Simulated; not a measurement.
# HfO2 (Fm-3m): refractive index against wavelength

The refractive index of HfO2 (Fm-3m) below the direct gap (3.72 eV on the mesh) is read from one computed spectrum, n = √(Re ε).

The structure is cubic, space group Fm-3m (No. 225). The conventional cell has a = 5.115 Å, b = 5.115 Å, c = 5.115 Å, α = 90.00°, β = 90.00°, γ = 90.00°. Hf on site a has 8 O at 2.21 Å as nearest neighbours. O on site c has 4 Hf at 2.21 Å as nearest neighbours.

Method: PBE, independent particles, k-mesh 8×8×8 with interpolation inside its cells, Gaussian parameter 0.1 eV.

Launch of the response step: `dft run input.yaml --threads 4 --pin off --max-ram 8192MiB --backend cpu --events-out ev --progress --plain --runs-dir out`. The run took 6 s, on 4 threads of Arm Neoverse V2 (shared host).

```tsv
wavelength (nm)	photon energy E (eV)	n
1550	0.800	2.3534
1310	0.946	2.3573
1064	1.165	2.3645
850	1.459	2.3768
700	1.771	2.3935
633	1.959	2.4056
532	2.331	?
```

In the single-oscillator model n² − 1 = E₀E_d/(E₀² − E²), so 1/(n² − 1) = E₀/E_d − E²/(E₀E_d) is linear in E².

Working, on the rows shown:

| x = E² (eV²) | y = 1/(n² − 1) |
| --- | --- |
| 0.639837 | 0.220338 |
| 0.895757 | 0.219449 |
| 1.35784 | 0.217824 |
| 2.12762 | 0.215092 |
| 3.13716 | 0.211468 |
| 3.83641 | 0.208903 |

Means: x̄ = 1.9991, ȳ = 0.21551. Σ(x − x̄)(y − ȳ) = -0.02918, Σ(x − x̄)² = 8.164. Slope = -0.02918 / 8.164 = -0.003575; intercept = ȳ − slope · x̄ = 0.22266. Turned back into n, the line misses the rows shown by at most 0.0002.

**Question.** Predict the last column of the withheld row from the fit.

**Answer.** At x = 5.4314 the line gives y = 0.20324, that is 2.4332. The run gave 2.4348, so the extrapolation is off by 0.0016, 2 % of the range in the table.

Refitted with all rows, the slope is -0.003628 and the intercept 0.22274. These give E₀ = √(intercept/−slope) = 7.84 eV and E_d = E₀/intercept = 35.2 eV; E₀ is 2.1 times the direct gap. The electronic limit at long wavelengths, without lattice vibrations, is n = √(1 + 1/intercept) = 2.343. Excitons are left out and so are local fields; PBE gaps are as a rule too small. Spin-orbit coupling is left out.

[Logs are printed without paths, hosts, clocks, repeated set-up lines and the standing remarks that a program may print on its own settings, such as how far it seeks lower states.]
